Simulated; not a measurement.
# The substitutional impurity Cs_Mg in MgO (Fm-3m) at charge 0, part 2 of 2

Aim: the structure, spin and electronic states of Cs_Mg in MgO (Fm-3m) with charge 0. The model is a cell of 54 host atoms with 1 Mg taken out and 1 Cs put in.

Plane-wave PAW DFT, r2SCAN; relaxation and single points of a defect supercell.

So far: The structure; Relaxation, r2SCAN.

## Step 3: Single point on the relaxed structure

Level of this step: plane-wave PAW DFT, r2SCAN; single point of a neutral defect supercell on the structure relaxed with r2SCAN; PAW set soft_1.

The relaxed structure is kept and the sampling changed to a 2×2×2 shifted mesh. This run also reports how far each state near the gap is spread, and the spin density at the nuclei.

The sampling is now a 2×2×2 shifted mesh.

File q0_M1.point/input.yaml:

```yaml
crystal:
  checkpoint: "../q0_M1.relax.run"
  host: checkpoint
basis:
  ecutwfc: 500
  xc_grid: 2
hamiltonian:
  xc: r2scan
  pseudopotentials: { kind: paw, paw: { folder: soft_1 } }
kpoints:
  mp_grid: { grid: [2, 2, 2], shift: [0.5, 0.5, 0.5] }
magnetization:
  spin_polarized: true
  initial_magnetization: 1
  spin_locking: { lock_magnetization: hard }
scf:
  occupations: { method: fermi_dirac, width: 0.01 }
  max_iter: 80
output:
  forces: true
  eigenvalues: true
  charged_corrections:
    epsilon: 3.24
    static_epsilon: 10.37
    defect_position: [0.666667, 0.666667, 0.333333]
  eigenstates: { localisation: true }
  populations: true
  efg: {}
checkpoint:
  read: "../q0_M1.relax.run"
  write: "../q0_M1.point.run"
  compress: false
  write_wavefunctions: false
  write_every: 100000
```

Started as:

```
$ dft run input.yaml --threads 4 --pin off --max-ram 7536MiB --backend cpu --events-out ev --progress --plain --runs-dir out
```

Numbers of over 12 decimals in the logs are rounded to 6 here.

The log of the run:

```text
[...]
crystal.checkpoint: the structure is that of <dir>, a `relax` run, at its step 13: its result, under r2scan at a charge of 0 e; 54 atoms read, 0 with a starting moment; crystal.structure_sha256 for this input is
Cs: output.efg is read without spin–orbit coupling, which moves field gradients at and beside such atoms by some per cent and up to a factor of two; PAW files take it under magnetization.noncollinear and magnetization.spin_orbit
[...]
Crystal: 54 atoms, lattice volume = 502.776 Å³
Basis set: ecut = 500 eV, 12675 PW (Γ), exchange–correlation on 144×144×144 points (8 copies of the dense FFT grid, shifted against one another)
Bands: 270, of which v1, the nominal top of the filled ones, is band 216 counted from 1 (215 counted from 0)
Symmetry: 1 space group operations
[...]
k-points: 4 of 8 (time reversal used)
[...]
Stability of the state it starts from, as read at its close in the collinear treatment: not read, because the mixer in use, unlike msr1, does not test its closes by its own steps (another_mixer); its run was given moments
Starting moments: Σ|m| = 1 μB on 54 of 54 sites; this step starts from the density that it was given
[...]
SCF iter  10: F=-71201.559359 eV  HF=-71201.559359 eV  |F-HF|=9.02e-10  |Δ(HF+E_count)|=  5.82e-11  Δρ=9.53e-7 (↑7.57e-7 ↓9.53e-7)  dr2=1.08e-8  dr2_τ=1.86e-10  dr2_m=3.99e-10  M=1.000 μB ∫|m|=1.164 μB  ethr=1.73e-11  ⟨swp⟩=3.0  Hψ=4808  notcnv=0
SCF 1 converged in 10 iterations: F = -71201.559359 eV  dr2 = 1.08e-8
[...]
this state was not tested for a lower state beside it, because the mixer in use, unlike msr1, does not test its closes by its own steps (another_mixer; see scf.mixing.algorithm and scf.lower_state_search)
SCF converged after 10 iterations
Magnetization: 1.0000 μB (216.0000 up, 215.0000 down)
Absolute magnetization: 1.1602 μB (∫|ρ↑−ρ↓|, with the PAW one-centre terms)
[...]
Per-site moments (μB) at R_I (Å): [(0.0047771, 0.802369), (0.000134817, 0.857461), (-4.411867942063308e-5, 0.864465), [... 51 left out ...]
Free energy (F): -71201.559359 eV
[...]
Internal energy: -71201.559359 eV  (E = F + TS)
E sigma→0 (E₀):  -71201.559359 eV
Entropy (-TS):   -0.000000 eV (-0.000 meV/atom)
Fermi energy:    9.590650 (↑ 11.911983, ↓ 9.590648) eV
[...]
--- Forces (eV/Å), atoms counted from 1 ---
  atom   1  Mg     0.02303360     0.02477292     0.00896092
  atom   2  O      0.00319316    -0.00092985     0.01009226
  [... 12 atoms left out ...]
  atom  15  Mg    -0.00033464     0.01398436    -0.00050477
  [... 12 atoms left out ...]
  atom  28  O     -0.06760049    -0.06093743     0.00377615
  [... 3 atoms left out ...]
  atom  32  O      0.00025857    -0.05815508    -0.07915570
  [... 1 atom left out ...]
  atom  34  O      0.08693418    -0.00445933     0.07111710
  [... 4 atoms left out ...]
  atom  39  Mg     0.01093498     0.00008524     0.00706105
  [... 4 atoms left out ...]
  atom  44  O     -0.06100931     0.00265331    -0.07881438
  [... 1 atom left out ...]
  atom  46  O     -0.00859769     0.05827230     0.07342989
  [... 3 atoms left out ...]
  atom  50  O      0.05539971     0.05580082     0.01208779
  atom  51  Cs    -0.01555610     0.00272171     0.00367853
  [... 1 atom left out ...]
  atom  53  Mg    -0.01083678    -0.00464316    -0.00223416
  [... 1 atom left out ...]
  max |Σ_I F_I| component: 1.05e-2 eV/Å
--- PAW observables at the nuclei: V_zz in 10²¹ V/m², potentials from the cell's mean, atoms counted from 1 ---
  [... 28 lines on atoms farther from the defect left out ...]
  atom  15  Mg V_zz =    +0.850619   η = 0.3231   by run symmetry: allowed
            electrostatic potential = -1106.108984 V   contact ρ = 7811.551410 e/Å³   contact ρ_s (e/Å³): all electrons -0.020437, valence -0.020033
  [... 24 lines on atoms farther from the defect left out ...]
  atom  28  O  V_zz =    +5.244023   η = 0.0007   by run symmetry: allowed
[...]
atom  32  O  V_zz =    -6.293761   η = 0.1410   by run symmetry: allowed
[...]
atom  34  O  V_zz =    -6.273272   η = 0.1385   by run symmetry: allowed
[...]
atom  39  Mg V_zz =    +0.852832   η = 0.3162   by run symmetry: allowed
[...]
atom  44  O  V_zz =    -6.286530   η = 0.1411   by run symmetry: allowed
[...]
atom  46  O  V_zz =    -6.279340   η = 0.1393   by run symmetry: allowed
[...]
atom  50  O  V_zz =    +5.144057   η = 0.0002   by run symmetry: allowed
[...]
atom  51  Cs V_zz =   +78.700463   η = 0.0020   by run symmetry: allowed
[...]
atom  53  Mg V_zz =    +0.757231   η = 0.8382   by run symmetry: allowed
[...]
--- Band table (eV; the first three rows and the last of 8) ---
[...]
[... further k-points left out ...]
--- Löwdin populations: 54 sites ---
  site symbol       q [e]    m [muB]
     0     Mg      8.4263    -0.0002
     1      O      7.4282     0.0002
  [... 12 atoms left out ...]
    14     Mg      8.4339    -0.0017
  [... 12 atoms left out ...]
    27      O      7.2336     0.3241
  [... 3 atoms left out ...]
    31      O      7.4192     0.0174
  [... 1 atom left out ...]
    33      O      7.4193     0.0171
  [... 4 atoms left out ...]
    38     Mg      8.4338    -0.0017
  [... 4 atoms left out ...]
    43      O      7.4192     0.0175
  [... 1 atom left out ...]
    45      O      7.4193     0.0171
  [... 3 atoms left out ...]
    49      O      7.2358     0.3203
    50     Cs      7.7920     0.2590
  [... 1 atom left out ...]
    52     Mg      8.4371    -0.0003
  [... 1 atom left out ...]
  spilling = 0.008957 (of n_electrons = 431.000000)
```

The job ended after 2.5 min (4 threads of Arm Neoverse V2, shared host; peak memory 3.8 GiB).

In the SCF lines HF is the Harris–Foulkes energy and dr2 the Hartree energy of the density residual, in eV; the loop may stop once dr2 is under the threshold and the program's other checks hold. Hψ counts applications of the Hamiltonian.

Under r2SCAN at a 2×2×2 shifted mesh the largest force component on this structure is 0.09 eV/Å.

States next to the filling edge at the first k-point, on the run's own zero (eigenstates.tsv). The participation number counts the atoms that a state is spread over, of 54; bands count from 0.

| spin | band | energy (eV) | occupation | participation | largest share on | share |
| --- | --- | --- | --- | --- | --- | --- |
| down | 209 | 7.952 | 1.00 | 18.2 | O36 | 0.09 |
| down | 210 | 8.043 | 1.00 | 12.8 | O4 | 0.13 |
| down | 211 | 8.157 | 1.00 | 27.3 | O44 | 0.06 |
| down | 212 | 8.193 | 1.00 | 19.3 | O2 | 0.09 |
| down | 213 | 9.171 | 1.00 | 7.2 | Cs51 | 0.20 |
| down | 214 | 9.347 | 1.00 | 7.2 | Cs51 | 0.19 |
| down | 215 | 9.723 | 0.00 | 4.6 | O28 | 0.28 |
| down | 216 | 14.461 | 0.00 | 52.7 | O6 | 0.02 |
| down | 217 | 16.147 | 0.00 | 17.6 | Cs51 | 0.19 |
| down | 218 | 16.410 | 0.00 | 27.2 | Cs51 | 0.13 |
| down | 219 | 16.436 | 0.00 | 16.9 | Cs51 | 0.20 |
| up | 210 | 8.032 | 1.00 | 12.9 | O4 | 0.13 |
| up | 211 | 8.119 | 1.00 | 28.2 | O36 | 0.06 |
| up | 212 | 8.177 | 1.00 | 18.5 | O2 | 0.09 |
| up | 213 | 8.498 | 1.00 | 5.8 | Cs51 | 0.24 |
| up | 214 | 9.142 | 1.00 | 7.2 | Cs51 | 0.19 |
| up | 215 | 9.273 | 1.00 | 7.2 | Cs51 | 0.18 |
| up | 216 | 14.443 | 0.00 | 52.7 | O26 | 0.02 |
| up | 217 | 16.107 | 0.00 | 16.6 | Cs51 | 0.20 |
| up | 218 | 16.332 | 0.00 | 9.8 | Cs51 | 0.28 |
| up | 219 | 16.354 | 0.00 | 9.0 | Cs51 | 0.29 |
| up | 220 | 16.395 | 0.00 | 45.7 | Cs51 | 0.06 |

Under r2SCAN at the first k-point of a 2×2×2 shifted mesh, the highest filled state is spin down, spread over 7 of 54 atoms, and the lowest empty one, 0.38 eV above it, is spin down, spread over 5 of 54 atoms.

Löwdin populations of the atoms near the centre, and their excess over far atoms of the same element, which can also hold differences between inequivalent host sites (the log counts sites from 0):

| atom | distance from the centre (Å) | electrons | excess |
| --- | --- | --- | --- |
| Cs51 | 0.01 | 7.792 | - |
| O50 | 2.29 | 7.236 | -0.192 |
| O28 | 2.31 | 7.234 | -0.194 |
| O34 | 2.41 | 7.419 | -0.008 |
| O46 | 2.41 | 7.419 | -0.008 |
| O32 | 2.42 | 7.419 | -0.008 |
| O44 | 2.42 | 7.419 | -0.008 |
| Mg39 | 3.02 | 8.434 | 0.001 |

The largest moments in the atoms' spheres: O28 0.30, O50 0.30, Cs51 0.17, O44 0.02, O32 0.02, O46 0.02 μB.

Isotropic hyperfine couplings from the contact spin densities (Fermi contact term with core polarisation, no dipolar part), the largest:

| atom | isotope | distance from the centre (Å) | contact spin density (e/Å³) | A (MHz) |
| --- | --- | --- | --- | --- |
| O28 | 17O | 2.31 | 0.957 | -85.9 |
| O50 | 17O | 2.29 | 0.952 | -85.5 |
| Cs51 | 133Cs | 0.01 | 0.349 | 30.6 |
| Mg29 | 25Mg | 4.25 | 0.114 | -4.6 |
| Mg1 | 25Mg | 4.23 | 0.112 | -4.6 |
| O12 | 17O | 4.67 | 0.0124 | -1.1 |
| O38 | 17O | 4.66 | 0.0122 | -1.1 |
| O14 | 17O | 4.66 | 0.0122 | -1.1 |
| O24 | 17O | 4.68 | 0.0122 | -1.1 |
| O10 | 17O | 4.67 | 0.0119 | -1.1 |

From the caveats of place-levels on the r2SCAN run of this state at a 2×2×2 shifted mesh, each cut to its opening words:

- charge 0 (1 μB): its alignment with the host at atomic sites is doubtful: the cell is too small to show whether the defect's potential has decayed: take a larger one
- charge 0 (1 μB): flagged: stability check not made

## Step 4: Results

```yaml
charge: 0
total_moment: 1.00 μB, locked in the input
energy_gained_in_the_first_finished_relaxation_of_this_state_as_set_up: 6.88 eV, from the randomly displaced start
largest_displacement_from_the_ideal_sites: 0.31 Å
neighbours_of_cs51: O 2.30, O 2.30, O 2.41, O 2.41, O 2.41, O 2.42 Å
move_of_cs51_off_its_site: 0.00 Å
highest_filled_state_at_the_first_k_point: spin down, spread over 7 of 54 atoms
lowest_empty_state_at_the_first_k_point: 0.38 eV above it, spin down, spread over 5 of 54 atoms
largest_moment_in_an_atom_s_sphere: 0.30 μB on O28; 1 other comes within a tenth of that
largest_contact_hyperfine_coupling: -86 MHz (17O, O28)
```

In words: At charge 0 the cell relaxes by 6.88 eV from its start (a figure that depends in part on that start) in its first finished relaxation; after the last one (r2SCAN) atoms stand up to 0.31 Å from the ideal sites; at the first k-point the highest filled state is spread over 7 of 54 atoms and the lowest empty one lies 0.38 eV above it. place-levels (r2SCAN) holds charge 0 at 1 μB, and puts (+1/0) at 1.02 eV and (0/−1) at 1.66 eV above the valence top, with a gap of 5.68 eV. The energy fell by 6.878 eV from the randomly displaced start; against the sites as typed, O44 ends farthest off, by 0.31 Å, once the mean shift is taken out. Limits: the images are only 8.9 Å apart; r2SCAN makes the gap too small and tends to spread out bound carriers; spin–orbit coupling, which can matter with heavy atoms, is left out.

[Logs are printed without paths, hosts, clocks, repeated set-up lines and the standing remarks that a program may print on its own settings, such as how far it seeks lower states.]

[Hosts, paths, dates, database ids (printed as entryN), source tags and the programs' standing remarks are cut or masked in the printed files.]

[A defect's name tells the site on which it was built; relaxed atoms can leave that site.]

[For some hosts the program warned that the k-mesh of the response run may be too coarse for force constants and the static dielectric constant; such warnings are not shown here.]
